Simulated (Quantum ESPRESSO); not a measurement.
# Tuning a hybrid functional on InAs, part 3 of 3

Aim: the gap of InAs for a series of mixing parameters, and the slope.

Quantum ESPRESSO 7.5; DFT PBE, scalar-relativistic, plane waves, PseudoDojo norm-conserving pseudopotentials, table sr-pbe-0.4.1-standard (the session's first sound run).

So far. Step 7 (Hybrid run, α = 0.2): At α = 0.2 the gap is 0.804 eV, +258 meV from α = 0.15.

The database entry behind the starting cell differs from later determinations by our own check (about 0.4 % short), so it need not match the best structure at ambient conditions.

## (8) Hybrid run, α = 0.25

Level of this step: DFT PBE0-type hybrid, scalar-relativistic, plane waves, PseudoDojo norm-conserving pseudopotentials, table sr-pbe-0.4.1-standard (Quantum ESPRESSO).

The geometry of step 7 again, with the exact exchange changed.

scf.in reads:

```
 &control
    calculation='scf',
    prefix='x',
    outdir='./tmp',
    pseudo_dir='./pseudo',
    tprnfor=.false.,
    tstress=.false.,
 /
 &system
    ibrav=0,
    nat=2,
    ntyp=2,
    ecutwfc=84.0,
    input_dft='pbe0',
    occupations='smearing',
    smearing='gaussian',
    degauss=0.001,
    nqx1=4,
    nqx2=4,
    nqx3=4,
    ecutfock=126,
    exx_fraction=0.25,
 /
 &electrons
    conv_thr=1.0d-08,
    mixing_beta=0.7,
    electron_maxstep=100,
 /
ATOMIC_SPECIES
 In    114.8180  In.upf
 As     74.9216  As.upf
CELL_PARAMETERS angstrom
     0.000000000    3.018000000    3.018000000
     3.018000000    0.000000000    3.018000000
     3.018000000    3.018000000    0.000000000
ATOMIC_POSITIONS crystal
 In     0.000000000   0.000000000   0.000000000
 As     0.750000000   0.750000000   0.750000000
K_POINTS automatic
 4 4 4 0 0 0
```

The run is started by

```sh
$ OMP_NUM_THREADS=1 mpirun -n 4 pw.x -nk 4 -in scf.in > scf.out
```

Output:

```text
[banner, memory and clock lines left out]
Program PWSCF v.7.5

     IMPORTANT: XC functional enforced from input :
     Exchange-correlation= PBE0
                           (   6   4   8   4   0   0   0)
     EXX-fraction              =        0.25
     Any further DFT definition will be discarded
     Please, verify this is what you really want

     EXX fraction changed:   0.25
     Message from routine setup :
[...]
convergence has been achieved in   1 iterations

     Using ACE for calculation of exact exchange
     ACE projected onto    18 (nbndproj) and applied to    18 (nbnd) bands

!!   total energy              =    -331.40133497 Ry
     Harris-Foulkes estimate   =    -331.40133497 Ry
     est. exchange err (dexx)  =          1.1E-09 Ry
     - averaged Fock potential =      13.96093645 Ry
     + Fock energy (ACE)       =      -6.98047153 Ry

     EXX self-consistency reached

     XML data file, charge density, pseudopotentials, collected wavefunctions
[key lines of the parts left out:]
the Fermi energy is     8.3860 ev
```

It took 3.4 min on 4 MPI ranks of Arm Neoverse V1, shared host; peak memory 0.56 GiB.

At α = 0.25 the gap is 1.069 eV, +265 meV from α = 0.2.

## (9) Hybrid run, α = 0.3

Against step 8, at the same geometry, the exact exchange changes.

scf.in, as its differences from that of step 8:

```diff
@@ -21,3 +21,3 @@
     ecutfock=126,
-    exx_fraction=0.25,
+    exx_fraction=0.3,
  /
```

Output:

```text
[banner, memory and clock lines left out]
Program PWSCF v.7.5

     IMPORTANT: XC functional enforced from input :
     Exchange-correlation= PBE0
                           (   6   4   8   4   0   0   0)
     EXX-fraction              =        0.25
     Any further DFT definition will be discarded
     Please, verify this is what you really want

     EXX fraction changed:   0.30
     Message from routine setup :
[...]
convergence has been achieved in   1 iterations

     Using ACE for calculation of exact exchange
     ACE projected onto    18 (nbndproj) and applied to    18 (nbnd) bands

!!   total energy              =    -328.67777619 Ry
     Harris-Foulkes estimate   =    -328.67777619 Ry
     est. exchange err (dexx)  =          5.2E-09 Ry
     - averaged Fock potential =      16.73537913 Ry
     + Fock energy (ACE)       =      -8.36769796 Ry

     EXX self-consistency reached

     XML data file, charge density, pseudopotentials, collected wavefunctions
[key lines of the parts left out:]
the Fermi energy is     8.4805 ev
```

The job ended after 3.4 min (4 MPI ranks; peak memory 0.56 GiB; 14 min of CPU time).

At α = 0.3 the gap is 1.340 eV, +271 meV from α = 0.25.

## (10) Hybrid run, α = 0.35

The geometry of step 9 again, with the exact exchange changed.

scf.in, as its differences from that of step 9:

```diff
@@ -21,3 +21,3 @@
     ecutfock=126,
-    exx_fraction=0.3,
+    exx_fraction=0.35,
  /
```

Output:

```text
[banner, memory and clock lines left out]
Program PWSCF v.7.5

     IMPORTANT: XC functional enforced from input :
     Exchange-correlation= PBE0
                           (   6   4   8   4   0   0   0)
     EXX-fraction              =        0.25
     Any further DFT definition will be discarded
     Please, verify this is what you really want

     EXX fraction changed:   0.35
     Message from routine setup :
[...]
convergence has been achieved in   1 iterations

     Using ACE for calculation of exact exchange
     ACE projected onto    18 (nbndproj) and applied to    18 (nbnd) bands

!!   total energy              =    -325.95693851 Ry
     Harris-Foulkes estimate   =    -325.95693851 Ry
     est. exchange err (dexx)  =          1.5E-09 Ry
     - averaged Fock potential =      19.50388331 Ry
     + Fock energy (ACE)       =      -9.75194545 Ry

     EXX self-consistency reached

     XML data file, charge density, pseudopotentials, collected wavefunctions
[key lines of the parts left out:]
the Fermi energy is     7.0883 ev
```

Run time: 4.1 min. Hardware: 4 MPI ranks; peak memory 0.56 GiB.

At α = 0.35 the gap is 1.617 eV, +277 meV from α = 0.3.

## (11) Hybrid run, α = 0.4

The geometry of step 10 again, with the exact exchange changed.

scf.in, as its differences from that of step 10:

```diff
@@ -21,3 +21,3 @@
     ecutfock=126,
-    exx_fraction=0.35,
+    exx_fraction=0.4,
  /
```

Output:

```text
[banner, memory and clock lines left out]
Program PWSCF v.7.5

     IMPORTANT: XC functional enforced from input :
     Exchange-correlation= PBE0
                           (   6   4   8   4   0   0   0)
     EXX-fraction              =        0.25
     Any further DFT definition will be discarded
     Please, verify this is what you really want

     EXX fraction changed:   0.40
     Message from routine setup :
[...]
convergence has been achieved in   1 iterations

     Using ACE for calculation of exact exchange
     ACE projected onto    18 (nbndproj) and applied to    18 (nbnd) bands

!!   total energy              =    -323.23883449 Ry
     Harris-Foulkes estimate   =    -323.23883449 Ry
     est. exchange err (dexx)  =          5.5E-09 Ry
     - averaged Fock potential =      22.26638278 Ry
     + Fock energy (ACE)       =     -11.13319956 Ry

     EXX self-consistency reached

     XML data file, charge density, pseudopotentials, collected wavefunctions
[key lines of the parts left out:]
the Fermi energy is     7.1684 ev
```

Wall time 4 min (4 MPI ranks); peak memory 0.56 GiB; 16 min of CPU time.

At α = 0.4 the gap is 1.899 eV, +283 meV from α = 0.35.

## (12) Hybrid run, α = 0.45

The geometry of step 11 again, with the exact exchange changed.

scf.in, as its differences from that of step 11:

```diff
@@ -21,3 +21,3 @@
     ecutfock=126,
-    exx_fraction=0.4,
+    exx_fraction=0.45,
  /
```

Output:

```text
[banner, memory and clock lines left out]
Program PWSCF v.7.5

     IMPORTANT: XC functional enforced from input :
     Exchange-correlation= PBE0
                           (   6   4   8   4   0   0   0)
     EXX-fraction              =        0.25
     Any further DFT definition will be discarded
     Please, verify this is what you really want

     EXX fraction changed:   0.45
     Message from routine setup :
[...]
convergence has been achieved in   1 iterations

     Using ACE for calculation of exact exchange
     ACE projected onto    18 (nbndproj) and applied to    18 (nbnd) bands

!!   total energy              =    -320.52347703 Ry
     Harris-Foulkes estimate   =    -320.52347703 Ry
     est. exchange err (dexx)  =          1.8E-09 Ry
     - averaged Fock potential =      25.02291448 Ry
     + Fock energy (ACE)       =     -12.51145946 Ry

     EXX self-consistency reached

     XML data file, charge density, pseudopotentials, collected wavefunctions
[key lines of the parts left out:]
the Fermi energy is     7.2479 ev
```

Wall time 4.5 min (4 MPI ranks); peak memory 0.56 GiB.

At α = 0.45 the gap is 2.188 eV, +288 meV from α = 0.4.

## (13) Outcome

```yaml
alpha_0p1: gap 0.295 eV
alpha_0p15: gap 0.547 eV
alpha_0p2: gap 0.804 eV
alpha_0p25: gap 1.069 eV
alpha_0p3: gap 1.340 eV
alpha_0p35: gap 1.617 eV
alpha_0p4: gap 1.899 eV
alpha_0p45: gap 2.188 eV
```

In words: The gap grows almost linearly with the share α of exact exchange: E_g = -0.27 eV + 5.41 eV · α, with a largest miss of 22 meV. The exchange is unscreened, so its long-range part is mixed in too and converges slowly with the mesh. The gap is read on the 4×4×4 mesh, with exchange summed on 4×4×4 points; an extremum off the mesh would lower it, and a coarse exchange sum shifts gap and slope. Total energies of these runs are not comparable with the semilocal one. The pseudopotentials and their core corrections were made with PBE. Spin–orbit coupling is left out.

[Launcher and loader lines and one remark on files are left out of these logs.]

[Logs are printed without paths, hosts, clocks, repeated set-up lines and the standing remarks that a program may print on its own settings, such as how far it seeks lower states.]

[Hosts, paths, dates, database ids (printed as entryN), source tags and the programs' standing remarks are cut or masked in the printed files.]
